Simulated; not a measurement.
# From PBE to G0W0: GeS (Pnma)

Wanted: the fundamental gap of GeS (Pnma) with a many-body correction, and what it costs.

Main program and level: unnamed code; PBE, then G0W0 on it, plane waves, PAW.

**The experiments to reproduce.**

- Gap 1.78 eV: optical gap: neutral exciton X, direct transition at Gamma, polarized along armchair; exciton binding not added; photoluminescence and reflectance contrast; 5 K; bulk crystal (“Anisotropic Optical and Vibrational Properties of GeS”, 2021, pmc:8624986).

- Gap 1.778 eV: optical gap: free neutral exciton (X) energy extrapolated to 0 K, armchair polarized, from PL; temperature-dependent photoluminescence, O'Donnell fit; 0 K; bulk crystal (about 50 nm thick flake encapsulated in h-BN) (“Optical properties of orthorhombic germanium sulfide: Unveiling the Anisotropic Nature of Wannier Exciton”, 2023, arxiv:2305.00174).

Report form: the programs' logs are mostly left out.

### Step 1. Starting point

It takes space group Pnma (No. 62, orthorhombic). The conventional cell has a = 10.481 Å, b = 3.646 Å, c = 4.299 Å, α = 90.00°, β = 90.00°, γ = 90.00°. Ge has 3 S at 2.44 to 2.45 Å nearest. Nearest to S lie 3 Ge at 2.44 to 2.45 Å. Farther neighbours and most contacts between anions are not listed.

The cell and positions come from the Crystallography Open Database and are kept as given unless a step says otherwise. The default PAW set here is soft_2. Its files were made with PBE.

### Step 2. The PBE band structure

Levels along a band path, at the cheap level, show where the edges lie and whether the meshes to come will hold them.

This step: DFT, PBE, plane waves, PAW.

Contents of input.yaml:

```yaml
crystal:
  lattice:
    - [10.481, 0.0, 0.0]
    - [0.0, 3.646, 0.0]
    - [0.0, 0.0, 4.299]
  atoms:
    - { symbol: Ge, position: [0.1221, 0.25, 0.1277] }
    - { symbol: Ge, position: [0.3779, 0.75, 0.6277] }
    - { symbol: Ge, position: [0.6221, 0.25, 0.3723] }
    - { symbol: Ge, position: [0.8779, 0.75, 0.8723] }
    - { symbol: S, position: [0.8495, 0.25, 0.5023] }
    - { symbol: S, position: [0.6505, 0.75, 0.0023] }
    - { symbol: S, position: [0.3495, 0.25, 0.9977] }
    - { symbol: S, position: [0.1505, 0.75, 0.4977] }
kpoints:
  mp_grid: { grid: [2, 6, 6] }
  band_path:
    path:
      - [[0.0, 0.0, 0.0], [0.5, 0.0, 0.0], [0.5, 0.5, 0.0], [0.0, 0.5, 0.0], [0.0, 0.0, 0.0], [0.0, 0.0, 0.5], [0.5, 0.0, 0.5], [0.5, 0.5, 0.5], [0.0, 0.5, 0.5], [0.0, 0.0, 0.5]]
      - [[0.5, 0.0, 0.0], [0.5, 0.0, 0.5]]
      - [[0.0, 0.5, 0.0], [0.0, 0.5, 0.5]]
      - [[0.5, 0.5, 0.0], [0.5, 0.5, 0.5]]
    npoints: 10
hamiltonian:
  xc: pbe
scf:
  occupations: { method: fermi_dirac, width: 0.02 }
  n_extra_bands: 6
output:
  eigenvalues: true
  write_density: true
  write_potential: true
  elf: true
  volumetric_format: npy
```

On the command line:

```
dft run input.yaml --threads 2 --pin off --max-ram 92160MiB --backend cuda --events-out ev --progress --plain --runs-dir out --devices 1 --max-vram 13GiB  # rebuilt from the run's record
```

Run time: 7.4 s. Hardware: 1 × NVIDIA H100 80GB HBM3 (shared by 6 runs) with 2 threads of AMD EPYC 7R13 (Zen 3), shared host; peak memory 1 GiB; 4.5 s of CPU time.

This step gave:

```yaml
filled_bands: 40
gap: 1.123 eV
valence_top_at: k = (0.000, 0.000, 0.300)
conduction_bottom_at: Γ
least_direct_gap: 1.126 eV
```

The gap is indirect, with the least direct gap 0.004 eV higher.

The electronic bands at the labelled points (eV, zero at the top of the highest nominally filled band):

```csv
point,band 37,band 38,band 39,band 40,band 41,band 42,band 43,band 44
Γ,-1.67,-0.85,-0.84,0.00,1.12,2.57,2.78,3.05
halfway,-1.74,-1.44,-0.68,-0.10,1.77,2.47,2.62,2.93
X,-1.91,-1.91,-0.37,-0.37,2.41,2.41,2.62,2.62
halfway,-1.72,-1.72,-0.45,-0.45,1.86,1.86,2.93,2.93
S,-1.48,-1.48,-1.48,-1.48,1.83,1.83,1.83,1.83
halfway,-1.48,-1.48,-1.30,-1.30,1.68,1.68,1.72,1.72
Y,-1.45,-1.45,-1.11,-1.11,1.56,1.56,1.59,1.59
halfway,-1.86,-0.80,-0.59,-0.34,1.54,1.58,2.35,2.99
Γ,-1.67,-0.85,-0.84,0.00,1.12,2.57,2.78,3.05
halfway,-1.62,-1.04,-0.26,-0.09,1.52,1.90,2.45,2.79
Z,-0.96,-0.96,-0.19,-0.19,1.73,1.73,2.60,2.60
halfway,-0.81,-0.81,-0.20,-0.20,1.71,1.71,2.52,2.52
U,-0.73,-0.73,-0.22,-0.22,1.71,1.71,2.46,2.46
halfway,-1.48,-1.48,-1.17,-1.17,2.99,2.99,3.66,3.66
R,-1.44,-1.44,-1.44,-1.44,2.84,2.84,2.84,2.84
halfway,-1.88,-1.88,-1.32,-1.32,2.94,2.94,3.12,3.12
T,-2.18,-2.18,-1.38,-1.38,3.15,3.15,3.33,3.33
halfway,-1.51,-1.51,-0.68,-0.68,2.08,2.08,3.58,3.58
Z,-0.96,-0.96,-0.19,-0.19,1.73,1.73,2.60,2.60
jump to X,-1.91,-1.91,-0.37,-0.37,2.41,2.41,2.62,2.62
halfway,-1.17,-1.17,-0.63,-0.63,2.24,2.24,2.68,2.68
U,-0.73,-0.73,-0.22,-0.22,1.71,1.71,2.46,2.46
jump to Y,-1.45,-1.45,-1.11,-1.11,1.56,1.56,1.59,1.59
halfway,-2.11,-2.11,-0.89,-0.89,1.71,1.71,3.11,3.11
T,-2.18,-2.18,-1.38,-1.38,3.15,3.15,3.33,3.33
jump to S,-1.48,-1.48,-1.48,-1.48,1.83,1.83,1.83,1.83
```

ELF in the ac plane at fractional y = 0.250, with atoms of Ge and S within 0.2 Å of it. It is the smooth field of the valence electrons, not physical close to the nuclei.

Ten even steps from '_' (0.02) to '@' (0.90), each cell a mean:
```
++####++++====%%%%++::**@@##::__________________________..
..++****==::::**%%%%%%%%##==..______________..::----..____
____....______::++####**==..____......____..==######++--__
________________..----::..____--****++--::==##%%%%%%%%**::
____________________________::####**++====**%%##::--%%%%++
..____......______________..==##**::..::==**@@##..::%%@@**
__..::::::::..______..____..==**==______--++%%@@##%%@@@@==
::------::::....--++****--..::++==..__..::--**%%@@@@@@**::
==++::____::--++##@@@@@@%%==..::----::::::..::==****==::..
**++::____::==##@@%%##@@@@##::..::::::::..______....____::
##**==....--++%%@@--__++@@%%--____......________________::
```
Columns run along a (10.5 Å), rows up along c (4.3 Å). Atoms in or near the plane, at fractional coordinates: Ge at (0.12, 0.13), Ge at (0.62, 0.37), S at (0.85, 0.50), S at (0.35, 0.00).

Valence density in the ac plane at fractional y = 0.250, with atoms of Ge and S within 0.2 Å of it. It is the smooth field of the valence electrons, not physical close to the nuclei.

Values in e/Å³, 6 rows by 16 columns, each cell a mean:
```
 0  0  0  0  1  1  1  0  0  0  0  0  0  0  0  0
 0  0  0  0  0  0  0  0  0  0  0  0  0  1  0  0
 0  0  0  0  0  0  0  0  0  1  1  0  1  1  1  0
 0  0  0  0  0  0  0  0  0 11 17  1  1  1  1  0
 0  5  8  0  0  1  0  0  0  2  3  0  0  0  0  0
 0  8 13  1  1  1  1  0  0  0  0  0  0  0  0  0
```
Columns run along a (10.5 Å), rows up along c (4.3 Å). Atoms in or near the plane, at fractional coordinates: Ge at (0.12, 0.13), Ge at (0.62, 0.37), S at (0.85, 0.50), S at (0.35, 0.00).

### Step 3. One-shot GW

Now the one-shot GW correction: screening in the RPA, then the self-energy of the levels asked for.

This step: G0W0 on PBE, plane waves, PAW.

input.yaml, the sections that differ from step 2:

```yaml
kpoints:
  mp_grid: { grid: [2, 4, 4] }
scf:
  occupations: { method: fixed }
gw:
  n_empty_bands: 1055
  ecut_chi: 200.0
  qp_bands: [v2, c2]
  qp_kpoints: band_edges
  screening: { model: contour_deformation }
# crystal, hamiltonian: as in step 2
# output: removed
```

It took 69 s on 1 × NVIDIA H100 80GB HBM3 (shared by 6 runs) with 2 threads; peak memory 5.1 GiB; 2 min of CPU time.

Numbers from this step:

```
bands summed                                 : 1095
RPA ε∞ on this mesh (eigenvalues)            : 11.05, 11.57, 16.02
plane waves in the screening matrix          : 1057
q-points in the mesh                         : 32
G0W0 gap on the mesh                         : 1.600 eV
k of the valence top                         : 0, 0, 0
k of the conduction bottom                   : 0, 0, 0
starting gap on the mesh                     : 1.127 eV
Z at the valence top                         : 0.7473
Z at the conduction bottom                   : 0.7741
least direct G0W0 gap on the computed points : 1.600 eV
```

The gap on the mesh goes from 1.13 eV to 1.60 eV, a correction of +0.47 eV. Between the two edge states, bare exchange in place of the xc potential would open the gap by 5.19 eV, and correlation takes back 4.72 eV.

Limits: finite bands, cutoff and mesh; no spin-orbit coupling; coarse k mesh. v1 is the top filled band, c1 the lowest empty one. Levels before and after the correction, in eV, zero at the valence-band top of each column:

```csv
,conduction bottom,valence top
Kohn-Sham,1.13,0.00
G0W0,1.60,0.00
```

```csv
,level,occupation,energy (eV)
Kohn-Sham,Γ v2,2,-0.841
Kohn-Sham,Γ v1,2,0.000
Kohn-Sham,Γ c1,0,1.127
Kohn-Sham,Γ c2,0,2.579
G0W0,Γ v2,2,-0.902
G0W0,Γ v1,2,0.000
G0W0,Γ c1,0,1.600
G0W0,Γ c2,0,3.072
```

Mean over the mesh in bins of 0.25 1/Å. Table of static inverse dielectric function, diagonal by length of q+G:

length of q+G (Å⁻¹), static inverse dielectric function, diagonal and a bar from the least value:
```
     0.33      0.115 
     0.52      0.155 #
     0.76      0.216 ###
     1.00      0.285 ######
     1.25      0.366 #########
     1.50      0.442 ###########
     1.76      0.515 ##############
     2.00      0.577 ################
     2.26      0.641 ##################
     2.51      0.695 ####################
     2.76      0.741 #####################
     3.02      0.781 #######################
     3.26      0.813 ########################
     3.50      0.842 #########################
     3.75      0.868 ##########################
     4.00      0.892 ###########################
     4.25      0.912 ###########################
     4.50      0.927 ############################
     4.76      0.940 ############################
     5.00      0.950 #############################
     5.25      0.959 #############################
     5.51      0.966 #############################
     5.75      0.971 #############################
     6.00      0.976 #############################
     6.25      0.980 ##############################
     6.50      0.984 ##############################
     6.75      0.987 ##############################
     7.00      0.990 ##############################
     7.19      0.991 ##############################
```

The parts of the quasiparticle energy at the two band edges (eV; QP = start + Σx + Σc − Vxc):

```csv
run,edge,start,Σx,Σc,Vxc,Z,QP
G0W0,valence top,7.57,-17.00,1.00,-15.47,0.75,7.04
G0W0,conduction bottom,8.69,-8.51,-3.72,-12.17,0.77,8.64
```

### Step 4. What spin-orbit coupling does to the gap

The many-body steps leave out spin-orbit coupling, so its effect is taken from a two-component run, with twice the bands.

This step: DFT, PBE with spin-orbit coupling, plane waves, PAW.

input.yaml, the sections that differ from step 3:

```yaml
kpoints:
  mp_grid: { grid: [2, 6, 6] }
  band_path:
    path:
      - [0.0, 0.0, 0.0]
      - [0.5, 0.0, 0.0]
      - [0.5, 0.5, 0.0]
      - [0.0, 0.5, 0.0]
      - [0.0, 0.0, 0.5]
      - [0.5, 0.0, 0.5]
      - [0.5, 0.5, 0.5]
      - [0.0, 0.5, 0.5]
      - [0.0, 0.0, 0.3]
    npoints: 1
scf:
  occupations: { method: fermi_dirac, width: 0.02 }
  n_extra_bands: 12
magnetization:
  noncollinear: true
  spin_orbit: true
output:
  eigenvalues: true
# crystal, hamiltonian: as in step 3
# gw: removed
```

Wall time 8.3 s (1 × NVIDIA H100 80GB HBM3 (shared by 6 runs) with 2 threads); peak memory 1.1 GiB.

Numbers from this step:

```
gap                  : 1.118 eV
valence top at       : k = (0.000, 0.000, 0.300)
conduction bottom at : Γ
least direct gap     : 1.122 eV
```

The gap is that of PBE.

With spin-orbit coupling the PBE gap goes from 1.123 eV to 1.118 eV, a change of −0.005 eV, read at the same corners and edge points and on the mesh. Added to the G0W0 gap, 1.596 eV (1.600 eV on the mesh, less 0.004 eV for edges off it), it gives 1.591 eV.

### Step 5. Summary of results

| Quantity | Value |
| --- | --- |
| PBE gap | 1.12 eV, indirect (only 4 meV under the direct gap) |
| G0W0 gap on the mesh | 1.60 eV, from k = Γ to k = Γ |
| with the spin-orbit change | 1.59 eV |
| GW settings | 2×4×4 mesh, 1055 empty bands, screening to 200 eV |
| known limits | not at the basis limit; coarse k mesh |

**Reading.** The correction moves the gap on the mesh from 1.13 eV to 1.60 eV (+0.47 eV): the valence edge shifts by −0.53 eV and the conduction edge by −0.06 eV on the run's own scale. Z is 0.75 and 0.77 at the edges, as usual for well-defined quasiparticles. The GW step took 69 s, about 9.3 times the 7.4 s of the PBE step. The run is at finite bands, cutoff and mesh; with a second rung (530 bands and 120 eV gave 1.53 eV, 1095 bands and 200 eV 1.60 eV), a line in one over the bands estimates the limit at 1.67 eV on this mesh. Against experiment, by G0W0@PBE with the spin-orbit change: the direct gap of 1.59 eV lies −0.19 eV from the measured 1.78 eV (exciton, 5 K, 2021); the direct gap of 1.59 eV lies −0.18 eV from the measured 1.778 eV (exciton, 0 K, encapsulated, 2023). An exciton line or allowed optical edge lies below the quasiparticle gap by the binding energy; a forbidden edge can push the onset above it. The step to the limit would move the fundamental gap by +0.07 eV. The calculation has static nuclei and no excitons; a measured gap holds zero-point and thermal motion, which mostly lowers it. The 2×4×4 mesh is coarse for this cell (its supercell is 15 Å along the shortest edge). The RPA ε∞ on it, from the PBE start, is 11.05, 11.57 and 16.02; such meshes misread the long-range screening, most where the gap is narrow.

[Paths, hosts, dates, memory and timing lines, banners, echoed tables and standing remarks are left out of the program output.]

[Logs are printed without paths, hosts, clocks, repeated set-up lines and the standing remarks that a program may print on its own settings, such as how far it seeks lower states.]

[Runs of the session that timed out or met a known fault of the program may be left out.]

[Cells called generated may have been cut or substituted from an entry of the Crystallography Open Database or the Materials Project.]

[Hosts, paths, dates, database ids (printed as entryN), source tags and the programs' standing remarks are cut or masked in the printed files.]
